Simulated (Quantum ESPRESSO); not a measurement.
# Simulated XPS, UPS and emission spectra of Ga, part 5 of 19

Aim: the valence spectrum of Ga from He I to hard X-rays, and which orbitals make each feature.

Quantum ESPRESSO 7.5; DFT, PBE, plane waves, ultrasoft GBRV pseudopotentials, scalar-relativistic (the session's first sound run).

So far, pressure (GPa): step 2 (the base run: self-consistent run) 1.30.

### 6. With spin–orbit coupling: self-consistent run

This step: DFT, PBE, plane waves, norm-conserving PseudoDojo pseudopotentials, with spin-orbit coupling (Quantum ESPRESSO 7.5).

Spin–orbit coupling splits and shifts levels of heavy atoms, so the bands are solved again with spinors.

Input file scf.in:

```
&control
  calculation = 'scf'
  prefix = 'pes'
  outdir = './tmp'
  pseudo_dir = './pp'
  tprnfor = .true.
  tstress = .true.
/
&system
  ibrav = 0
  nat = 4
  ntyp = 1
  ecutwfc = 80.0
  ecutrho = 320.0
  occupations = 'smearing'
  nbnd = 76
  smearing = 'fd'
  degauss = 0.00367
  noncolin = .true.
  lspinorb = .true.
/
&electrons
  conv_thr = 2.4e-08
  mixing_beta = 0.5
  electron_maxstep = 120
/
ATOMIC_SPECIES
Ga 69.7230 Ga.upf
CELL_PARAMETERS angstrom
 2.261500000 -3.830500000 0.000000000
 2.261500000 3.830500000 0.000000000
 0.000000000 0.000000000 4.524000000
ATOMIC_POSITIONS crystal
Ga 0.345100000 0.654900000 0.419000000
Ga 0.154900000 0.845100000 0.919000000
Ga 0.654900000 0.345100000 0.581000000
Ga 0.845100000 0.154900000 0.081000000
K_POINTS automatic
10 10 8 0 0 0
```

Started as:

```console
> OMP_NUM_THREADS=1 mpirun -n 4 pw.x -nk 4 -in scf.in > scf.out
```

The program printed:

```text
[banner, memory and clock lines left out]
Program PWSCF v.7.5 starts

          URL

     Message from routine setup:
     using ibrav=0 with symmetry is DISCOURAGED, use correct ibrav instead

     G-vector sticks info

     bravais-lattice index     =            0
     lattice parameter (alat)  =       8.4060  a.u.
     unit-cell volume          =     528.9337 (a.u.)^3
     number of atoms/cell      =            4
     number of atomic types    =            1
     number of electrons       =        52.00
     number of Kohn-Sham states=           76
     kinetic-energy cutoff     =      80.0000  Ry
     charge density cutoff     =     320.0000  Ry
     scf convergence threshold =      2.4E-08
     mixing beta               =       0.5000
     number of iterations used =            8  plain     mixing
     Exchange-correlation= PBE
                           (   1   4   3   4   0   0   0)
     Non magnetic calculation with spin-orbit

     celldm(1)=   8.406013  celldm(2)=   0.000000  celldm(3)=   0.000000
     celldm(4)=   0.000000  celldm(5)=   0.000000  celldm(6)=   0.000000

     crystal axes: (cart. coord. in units of alat)
               a(1) = (   0.508400  -0.861121   0.000000 )
               a(2) = (   0.508400   0.861121   0.000000 )
               a(3) = (   0.000000   0.000000   1.017024 )

     reciprocal axes: (cart. coord. in units 2 pi/alat)
               b(1) = (  0.983478 -0.580638  0.000000 )
               b(2) = (  0.983478  0.580638 -0.000000 )
               b(3) = ( -0.000000  0.000000  0.983261 )

     PseudoPot. # 1 for Ga read from file:
     ./pp/Ga.upf
     Pseudo is Norm-conserving + core correction, Zval = 13.0
     Generated using ONCVPSP code by D. R. Hamann
     Using radial grid of 1926 points, 10 beta functions with:
                l(1) =   0
                l(2) =   0
                l(3) =   1
                l(4) =   1
                l(5) =   1
                l(6) =   1
                l(7) =   2
                l(8) =   2
                l(9) =   2
               l(10) =   2

     atomic species   valence    mass     pseudopotential
     Ga               13.00    69.72300     Ga( 1.00)

      8 Sym. Ops., with inversion, found ( 4 have fractional translation)

   Cartesian axes

     site n.     atom                  positions (alat units)
         1        Ga     tau(   1) = (   0.5083998   0.2667753   0.4261332  )
         2        Ga     tau(   2) = (   0.5083998   0.5943458   0.9346455  )
         3        Ga     tau(   3) = (   0.5083998  -0.2667753   0.5908912  )
         4        Ga     tau(   4) = (   0.5083998  -0.5943458   0.0823790  )

     number of k points=   155  Fermi-Dirac smearing, width (Ry)=  0.0037

     Number of k-points >= 100: set verbosity='high' to print them.

     Dense  grid:    51109 G-vectors     FFT dimensions: (  48,  48,  50)

     Initial potential from superposition of free atoms

     starting charge      51.9893, renormalised to      52.0000
     Starting wfcs are   72 randomized atomic wfcs +    4 random wfcs

     per-process dynamical memory:   670.9 Mb

     Self-consistent Calculation

     iteration #  1     ecut=    80.00 Ry     beta= 0.50
     Davidson diagonalization with overlap
     ethr =  1.00E-02,  avg # of iterations =  3.7

     Threshold (ethr) on eigenvalues was too large:
     Diagonalizing with lowered threshold

     Davidson diagonalization with overlap
     ethr =  7.35E-05,  avg # of iterations =  5.9

     total energy              =    -611.68262595 Ry
     estimated scf accuracy    <       0.03981439 Ry

     iteration #  2     ecut=    80.00 Ry     beta= 0.50
     Davidson diagonalization with overlap
     ethr =  7.66E-05,  avg # of iterations =  1.0

     total energy              =    -611.68618072 Ry
     estimated scf accuracy    <       0.00510677 Ry

     iteration #  3     ecut=    80.00 Ry     beta= 0.50
     Davidson diagonalization with overlap
     ethr =  9.82E-06,  avg # of iterations =  2.1

     total energy              =    -611.68657426 Ry
     estimated scf accuracy    <       0.00062637 Ry

     iteration #  4     ecut=    80.00 Ry     beta= 0.50
     Davidson diagonalization with overlap
     ethr =  1.20E-06,  avg # of iterations =  3.3

     total energy              =    -611.68662813 Ry
     estimated scf accuracy    <       0.00004107 Ry

     iteration #  5     ecut=    80.00 Ry     beta= 0.50
     Davidson diagonalization with overlap
     ethr =  7.90E-08,  avg # of iterations =  2.0

     total energy              =    -611.68663387 Ry
     estimated scf accuracy    <       0.00000278 Ry

     iteration #  6     ecut=    80.00 Ry     beta= 0.50
     Davidson diagonalization with overlap
     ethr =  5.35E-09,  avg # of iterations =  2.1

     total energy              =    -611.68663459 Ry
     estimated scf accuracy    <       0.00000021 Ry

     iteration #  7     ecut=    80.00 Ry     beta= 0.50
     Davidson diagonalization with overlap
     ethr =  4.01E-10,  avg # of iterations =  2.0

     End of self-consistent calculation

     Number of k-points >= 100: set verbosity='high' to print the bands.

     the Fermi energy is    10.1279 ev

!    total energy              =    -611.68663461 Ry
     estimated scf accuracy    <       0.00000002 Ry
     smearing contrib. (-TS)   =      -0.00062249 Ry
     internal energy E=F+TS    =    -611.68601212 Ry

     The total energy is F=E-TS. E is the sum of the following terms:
     one-electron contribution =    -247.91273447 Ry
     hartree contribution      =     173.39484773 Ry
     xc contribution           =    -167.40734433 Ry
     ewald contribution        =    -369.76078106 Ry

     convergence has been achieved in   7 iterations

     Forces acting on atoms (cartesian axes, Ry/au):

     atom    1 type  1   force =    -0.00000000    0.00487402   -0.00144733
     atom    2 type  1   force =     0.00000000   -0.00487402   -0.00144733
     atom    3 type  1   force =    -0.00000000   -0.00487402    0.00144733
     atom    4 type  1   force =    -0.00000000    0.00487402    0.00144733

     Total force =     0.010169     Total SCF correction =     0.000864

     Computing stress (Cartesian axis) and pressure

          total   stress  (Ry/bohr**3)                   (kbar)     P=       19.86
   0.00013437   0.00000000   0.00000000           19.77        0.00        0.00
  -0.00000000   0.00016001   0.00000000           -0.00       23.54        0.00
   0.00000000   0.00000000   0.00011068            0.00        0.00       16.28

     XML data file, charge density, pseudopotentials, collected wavefunctions

                                        0.00s GPU  (    1198 calls)
```

Elapsed: 8.4 min, on 4 MPI ranks of Arm Neoverse V2, shared host; 33 min of CPU time.

Numbers from this step:

```yaml
free_energy: -8322.4206 eV
fermi_energy: 10.13 eV
pressure: 1.986 GPa
```

The run ends at a pressure of 1.99 GPa, with forces up to 0.13 eV/Å.

### 7. With spin–orbit coupling: bands

Input file bands.in:

```
&control
  calculation = 'bands'
  prefix = 'pes'
  outdir = './tmp'
  pseudo_dir = './pp'
  verbosity = 'high'
/
&system
  ibrav = 0
  nat = 4
  ntyp = 1
  ecutwfc = 80.0
  ecutrho = 320.0
  occupations = 'smearing'
  nbnd = 76
  smearing = 'fd'
  degauss = 0.00367
  noncolin = .true.
  lspinorb = .true.
/
&electrons
  conv_thr = 2.4e-08
  mixing_beta = 0.5
  electron_maxstep = 120
  diago_full_acc = .true.
/
ATOMIC_SPECIES
Ga 69.7230 Ga.upf
CELL_PARAMETERS angstrom
 2.261500000 -3.830500000 0.000000000
 2.261500000 3.830500000 0.000000000
 0.000000000 0.000000000 4.524000000
ATOMIC_POSITIONS crystal
Ga 0.345100000 0.654900000 0.419000000
Ga 0.154900000 0.845100000 0.919000000
Ga 0.654900000 0.345100000 0.581000000
Ga 0.845100000 0.154900000 0.081000000
K_POINTS crystal
94
 0.00000000 0.00000000 0.00000000 1
 -0.05000000 0.05000000 0.00000000 1
 -0.10000000 0.10000000 0.00000000 1
 -0.15000000 0.15000000 0.00000000 1
 -0.20000000 0.20000000 0.00000000 1
 -0.25000000 0.25000000 0.00000000 1
 ! [... 86 more points ...]
 0.00000000 0.50000000 0.45000000 1
 0.00000000 0.50000000 0.50000000 1
```

Started as:

```console
> OMP_NUM_THREADS=1 mpirun -n 4 pw.x -nk 4 -in bands.in > bands.out
```

The program printed:

```text
[banner, memory and clock lines left out]
Program PWSCF v.7.5 starts

          URL

     Atomic positions and unit cell read from directory:
     ./tmp/pes.save/

     Message from routine setup:
     using ibrav=0 with symmetry is DISCOURAGED, use correct ibrav instead

     G-vector sticks info

     bravais-lattice index     =            0
     lattice parameter (alat)  =       8.4060  a.u.
     unit-cell volume          =     528.9337 (a.u.)^3
     number of atoms/cell      =            4
     number of atomic types    =            1
     number of electrons       =        52.00
     number of Kohn-Sham states=           76
     kinetic-energy cutoff     =      80.0000  Ry
     charge density cutoff     =     320.0000  Ry
     Exchange-correlation= PBE
                           (   1   4   3   4   0   0   0)
     Non magnetic calculation with spin-orbit

     celldm(1)=   8.406013  celldm(2)=   0.000000  celldm(3)=   0.000000
     celldm(4)=   0.000000  celldm(5)=   0.000000  celldm(6)=   0.000000

     crystal axes: (cart. coord. in units of alat)
               a(1) = (   0.508400  -0.861121   0.000000 )
               a(2) = (   0.508400   0.861121   0.000000 )
               a(3) = (   0.000000   0.000000   1.017024 )

     reciprocal axes: (cart. coord. in units 2 pi/alat)
               b(1) = (  0.983478 -0.580638  0.000000 )
               b(2) = (  0.983478  0.580638 -0.000000 )
               b(3) = ( -0.000000  0.000000  0.983261 )

     PseudoPot. # 1 for Ga read from file:
     ./pp/Ga.upf
     Pseudo is Norm-conserving + core correction, Zval = 13.0
     Generated using ONCVPSP code by D. R. Hamann
     Using radial grid of 1926 points, 10 beta functions with:
                l(1) =   0
                l(2) =   0
                l(3) =   1
[...]
l(9) =   2
               l(10) =   2

     atomic species   valence    mass     pseudopotential
     Ga               13.00    69.72300     Ga( 1.00)

      8 Sym. Ops., with inversion, found ( 4 have fractional translation)

                                    s                        frac. trans.

      isym =  1     identity

 cryst.   s( 1) = (     1          0          0      )
                  (     0          1          0      )
                  (     0          0          1      )

 cart.    s( 1) = (  1.0000000 -0.0000000  0.0000000 )
                  ( -0.0000000  1.0000000  0.0000000 )
[...]
isym =  2     180 deg rotation - cart. axis [0,0,1]

 cryst.   s( 2) = (    -1          0          0      )    f =( -0.5000000 )
                  (     0         -1          0      )       (  0.5000000 )
                  (     0          0          1      )       ( -0.5000000 )

 cart.    s( 2) = ( -1.0000000  0.0000000  0.0000000 )    f =(  0.0000000 )
                  (  0.0000000 -1.0000000  0.0000000 )       (  0.8611211 )
[...]
isym =  5     inversion

 cryst.   s( 5) = (    -1          0          0      )
[...]
cart.    s( 5) = ( -1.0000000  0.0000000  0.0000000 )
[...]
isym =  6     inv. 180 deg rotation - cart. axis [0,0,1]

 cryst.   s( 6) = (     1          0          0      )    f =( -0.5000000 )
[...]
cart.    s( 6) = (  1.0000000 -0.0000000  0.0000000 )    f =(  0.0000000 )
[...]
isym =  7     inv. 180 deg rotation - cart. axis [0,1,0]

 cryst.   s( 7) = (     0          1          0      )    f =( -0.5000000 )
[...]
cart.    s( 7) = (  1.0000000  0.0000000  0.0000000 )    f =(  0.0000000 )
                  ( -0.0000000 -1.0000000  0.0000000 )       (  0.8611211 )
                  (  0.0000000  0.0000000  1.0000000 )       ( -0.5085122 )

      isym =  8     inv. 180 deg rotation - cart. axis [1,0,0]

 cryst.   s( 8) = (     0         -1          0      )
[...]
cart.    s( 8) = ( -1.0000000 -0.0000000  0.0000000 )
                  (  0.0000000  1.0000000  0.0000000 )
                  (  0.0000000  0.0000000  1.0000000 )

   Cartesian axes

     site n.     atom                  positions (alat units)
         1        Ga     tau(   1) = (   0.5083998   0.2667753   0.4261332  )
         2        Ga     tau(   2) = (   0.5083998   0.5943458   0.9346455  )
         3        Ga     tau(   3) = (   0.5083998  -0.2667753   0.5908912  )
[...]
Crystallographic axes

     site n.     atom                  positions (cryst. coord.)
[...]
3        Ga     tau(   3) = (  0.6549000  0.3451000  0.5810000  )
         4        Ga     tau(   4) = (  0.8451000  0.1549000  0.0810000  )

     number of k points=    94  Fermi-Dirac smearing, width (Ry)=  0.0037
                       cart. coord. in units 2pi/alat
        k(    1) = (   0.0000000   0.0000000   0.0000000), wk =   0.0106383
        k(    2) = (   0.0000000   0.0580638   0.0000000), wk =   0.0106383
        k(    3) = (   0.0000000   0.1161277   0.0000000), wk =   0.0106383
[...]
cryst. coord.
[...]
k(   93) = (  -0.0000000   0.5000000   0.4500000), wk =   0.0106383
        k(   94) = (  -0.0000000   0.5000000   0.5000000), wk =   0.0106383

     Dense  grid:    51109 G-vectors     FFT dimensions: (  48,  48,  50)

     Dynamical RAM for                 wfc:      14.82 MB

     Dynamical RAM for     wfc (w. buffer):      14.82 MB

     Dynamical RAM for           str. fact:       0.78 MB

     Dynamical RAM for           local pot:       0.00 MB

     Dynamical RAM for          nlocal pot:      13.26 MB

     Dynamical RAM for                qrad:       3.76 MB

     Dynamical RAM for          rho,v,vnew:      19.91 MB

     Dynamical RAM for           G-vectors:       3.31 MB

     Dynamical RAM for          h,s,v(r/c):       1.06 MB

     Dynamical RAM for          <psi|beta>:       0.32 MB

     Dynamical RAM for                 psi:      29.65 MB

     Dynamical RAM for                hpsi:      29.65 MB

     Dynamical RAM for      wfcinit/wfcrot:      22.37 MB

     The potential is recalculated from file :
     ./tmp/pes.save/charge-density

     Starting wfcs are   72 randomized atomic wfcs +    4 random wfcs

     Band Structure Calculation
     Davidson diagonalization with overlap

     Computing kpt #:     1  of    24 on this pool

     Computing kpt #:     2  of    24 on this pool
```

Elapsed: 20 s, on 4 MPI ranks.

The run was cut off at its time limit.

(Continued in part 6 of 19.)

[Logs are printed without paths, hosts, clocks, repeated set-up lines and the standing remarks that a program may print on its own settings, such as how far it seeks lower states.]

[Hosts, paths, dates, database ids (printed as entryN), source tags and the programs' standing remarks are cut or masked in the printed files.]

[Maps of the electrostatic potential energy from the unnamed code leave out the sawtooth potential of an applied field or a dipole correction, so their vacuum need not be flat; work functions include it.]

[Peak lists hold at most the 14 tallest peaks of each spectrum; further lines can be left out.]
